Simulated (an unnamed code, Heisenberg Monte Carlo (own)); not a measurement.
# EuS: the spin model worked by hand

The couplings of EuS come from one DFT run. What ordering temperature do they give in mean field, and can the program's values be reproduced by hand?

Calculated with the unnamed code; PBE with U = 6 eV on Eu f; plane-wave spin-polarised DFT, collinear, PAW, exchange couplings from one run's states; PAW set soft_1.

**Measured values to reproduce.**

For EuS, NaCl-type (B1) (quoted from earlier work), “Crystal-field mediated electronic transitions of EuS up to 35 GPa” (2022, pmc:8786971) quotes earlier work: ordering temperature (Curie temperature) 16.2 K [Literature value quoted in the introduction; the same 16.2 K is also printed for EuSe and …].

The database entry behind the starting cell differs from later determinations by our own check (0.1 to 0.3 % short, probably kX units), so it need not match the best structure at ambient conditions.

## (1) Starting point

The structure is cubic, space group Fm-3m (No. 225). The conventional cell has a = 5.957 Å, b = 5.957 Å, c = 5.957 Å, α = 90.00°, β = 90.00°, γ = 90.00°. Eu has 6 S at 2.98 Å nearest. Nearest to S lie 6 Eu at 2.98 Å. Farther neighbours and most contacts between anions are not listed.

## (2) What the run gave

input.yaml reads:

```yaml
crystal:
  lattice:
    - [0.0, 2.9785, 2.9785]
    - [2.9785, 0.0, 2.9785]
    - [2.9785, 2.9785, 0.0]
  atoms:
    - { symbol: Eu, position: [0.0, 0.0, 0.0], spin: 6.9 }
    - { symbol: S, position: [0.5, 0.5, 0.5] }
magnetization:
  spin_polarized: true
kpoints:
  mp_grid: { grid: [8, 8, 8] }
  band_path:
    path:
      - [0.0, 0.0, 0.0]
      - [0.5, 0.0, 0.5]
      - [0.625, 0.25, 0.625]
      - [0.375, 0.375, 0.75]
      - [0.0, 0.0, 0.0]
      - [0.5, 0.5, 0.5]
      - [0.5, 0.25, 0.75]
    npoints: 11
hamiltonian:
  xc: pbe
  hubbard:
    sites: [{ species: Eu, l: f, u_eff: 6.0 }]
    projectors: ortho-atomic
  pseudopotentials: { kind: paw, paw: { folder: soft_1 } }
scf:
  occupations: { method: fermi_dirac, width: 0.05 }
  lower_state_search: "off"
output:
  write_bands: true
  eigenstates:
    nscf_kmesh: { grid: [10, 10, 10] }
    top_band: c36
    exchange_couplings: { magnetic: [{ species: Eu }] }
checkpoint:
  read: ground.run
```

Launch:

```bash
$ dft run input.yaml --threads 4 --pin off --max-ram 8192MiB --backend cpu --events-out ev --progress --plain --runs-dir out
```

Numbers of over 12 decimals in the logs are rounded to 6 here.

The program printed:

```text
[...]
k-point 0 ↑: bands = [... 8 lower, 7.8430, 8.0343, 8.0343, 8.0343, 8.9682, 8.9682, 8.9682, 11.1940, ... 3 higher]
  k-point 1 ↑: bands = [... 8 lower, 7.8531, 8.0100, 8.0100, 8.0351, 8.5926, 8.7065, 8.7065, 11.4932, ... 3 higher]
  k-point 2 ↑: bands = [... 8 lower, 7.8762, 7.9581, 7.9581, 8.0370, 8.2183, 8.3032, 8.3032, 11.8172, ... 3 higher]
  k-point 28 ↓: bands = [... 8 lower, 12.6588, 12.6588, 14.6828, 15.2635, 16.4355, 18.2153, 18.2153, 18.4393, ... 3 higher]
Occupation matrices written to <dir>
[key lines of the parts left out:]
SCF converged after 2 iterations
Magnetization: 7.0000 μB (15.0000 up, 8.0000 down)
Free energy (F): -9672.999853 eV
Fermi energy:    9.265390 eV
```

The job ended after 1.7 min (4 threads of Arm Neoverse N1, shared host; peak memory 2.1 GiB).

This run about the ferromagnetic state, at constrained moments, gave the couplings below. The convention is E = −Σ J_ij e_i·e_j over ordered pairs of unit vectors, so every pair counts twice and J > 0 favours parallel moments. The Eu atoms that carry the moments see the same couplings, so one of them stands for all; s is +1 for neighbours whose moment is parallel in this state and −1 for opposed ones.

| distance (Å) | neighbours z | s | J (meV) |
| --- | --- | --- | --- |
| 4.21 | 12 | +1 | 0.505 |
| 5.96 | 6 | +1 | -0.0916 |
| 7.30 | 24 | +1 | 0.00112 |

Shells beyond 7.30 Å are left out: from this cut on the running sum stays, over the next shells, within 2.5 % of the sum out to 11.1 Å, so closeness to the program's value is partly built in; the exercise shows the formula.

## (3) Mean-field temperature

Replace the neighbours of one spin by their thermal mean, ⟨e_j⟩ = s_j m ẑ. Since each pair enters the energy twice, the spin feels E = −h e_z with h = 2 J₀ m and J₀ = Σ z s J. A classical unit vector in this field has m = L(h/k_BT), and the Langevin function starts as L(x) ≈ x/3. A solution with m ≠ 0 first appears where 2 J₀/(3 k_BT) = 1.

| distance (Å) | z × s × J | term (meV) | running J₀ (meV) | 2 J₀/3k_B (K) |
| --- | --- | --- | --- | --- |
| 4.21 | 12 × (+1) × (0.505) | 6.06 | 6.06 | 46.9 |
| 5.96 | 6 × (+1) × (-0.0916) | -0.550 | 5.51 | 42.6 |
| 7.30 | 24 × (+1) × (0.00112) | 0.0269 | 5.54 | 42.8 |

With k_B = 0.08617 meV/K: T = 2 × 5.537 / (3 × 0.08617) = 42.8 K. The program, summing all shells, gives 43.8 K.

## (4) A magnon energy

A small precession e_i ∝ exp(iq·R_i) about the ferromagnet obeys ħω(q) = (2g/μ)[J(0) − J(q)], without damping, with g = 2, μ = 6.994 the moment in Bohr magnetons that a rotation carries, and J(q) = Σ J cos(q·R). At the point X, q = (0.500, 0.000, 0.500) in fractions of the reciprocal vectors:

| distance (Å) | z | Σ cos(q·R) | (z − Σ cos) × J (meV) |
| --- | --- | --- | --- |
| 4.21 | 12 | -4.00 | 8.08 |
| 5.96 | 6 | 6.00 | 0 |
| 7.30 | 24 | -8.00 | 0.0358 |

The sum is 8.12 meV, so ħω = 4 × 8.116 / 6.994 = 4.64 meV. The program's branch has 4.68 meV there.

## (5) Spin-wave stiffness

For small q, 1 − cos(q·R) ≈ (q·R)²/2, and the mean over directions gives q²R²/6. So ħω = D q² with D = (4/μ) Σ z J R²/6 = 8.53 meV Å² from the listed shells; the program's fit gives 9.30 meV Å². The weight R² lets far shells count more here than in J₀, so the short table is less accurate for D.

## (6) A check against total energies

The energy of a collinear order is −Σ z s J a spin, with the signs s of that order. Summed by program over every pair out to 11.1 Å, against the free energies of self-consistent runs at a smearing of 0.05 eV (meV a magnetic atom, above «ferro +»; q in fractions of the reciprocal vectors of the smallest cell):

| typed order | from the couplings | self-consistent | largest moment (μB) |
| --- | --- | --- | --- |
| antiferro q=(0,0,1/2) +− | 5.03 | 4.57 | 6.87 |
| antiferro q=(0,1/2,1/2) +− | 8.17 | 7.27 | 6.86 |

## (7) Results

- J₀ from the table: 5.54 meV
- mean-field temperature by hand: 42.8 K
- mean-field temperature of the program: 43.8 K
- magnon at X, by hand and by the program: 4.64 and 4.68 meV
- spin-wave stiffness, by hand and by the program: 8.53 and 9.30 meV Å²

What this shows: The table gives J₀ = 5.54 meV and a mean-field temperature of 42.8 K, 2.1 % from the program's value. Summed by distance, the neighbours at 4.21 Å support the order most, with 6.06 meV. The negative terms, 1 of 3, work against the order and lower J₀ by 0.550 meV together. The couplings miss the energies of the other orders by up to 12 %; leaving out the last 1 Å of pairs moves the sums by under 0.01 meV. Fluctuations lower the estimate: 32.0 K by Tyablikov, 31.8 K by Monte Carlo (own code), smoothed heat-capacity peak and 35.2 K by its susceptibility peak, against 43.8 K in mean field. Possible causes of the miss against experiment: the U used is a customary value; the sums over empty bands are not converged.

To bear in mind: The temperatures are classical; the common factor (S+1)/S = 1.3 would raise each of them and widen every miss. On simple test lattices, Monte Carlo cells of this size put the heat-capacity peak about 5 % under the transition. This exercise is set only for crystals whose listed pairs give the program's mean-field value within 4 %, so that agreement is no test of the method. Temperatures are for classical spins of fixed length. Couplings of f moments are uncertain: rigid ones can be several times the constrained ones, and both can miss. Leaving out the upper third of the empty bands moves the rigid couplings of this run by 22 % of the largest, so the sums are far from converged. The cell is a database entry; whether it is the phase that this substance takes at low temperature was not checked, so the results belong to this structure alone. The program's own search for lower states was off in the run that this rests on. The 4f shell is half filled, so it carries no orbital moment to first order.

Comparison with the measured values:

| quantity | measured | mean field, by hand | Tyablikov | Monte Carlo (own code), smoothed heat-capacity peak | its susceptibility peak |
| --- | --- | --- | --- | --- | --- |
| ordering temperature (K) | 16.2 | 42.8 (+164.4 %) | 32.0 (+97.5 %) | 31.8 (+96.6 %) | 35.2 (+117.5 %) |

Measured values from pmc:8786971 (2022).

How well it matches: For the ordering temperature, of the levels listed nearest comes Monte Carlo (own code), smoothed heat-capacity peak (+96.6 %, a clear miss) and farthest mean field, by hand (+164.4 %, a clear miss). No cell relaxation is part of this session. Limits of convergence are named above.

[Logs and program files are shortened in this print: banners, set-up blocks, solver, clock and traceback lines can be left out without a mark of their own.]

[Logs are printed without paths, hosts, clocks, repeated set-up lines and the standing remarks that a program may print on its own settings, such as how far it seeks lower states.]

[Hosts, paths, dates, database ids (printed as entryN), source tags and the programs' standing remarks are cut or masked in the printed files.]

[Where a cell is said to come from a database of computed structures, the database is the Materials Project.]
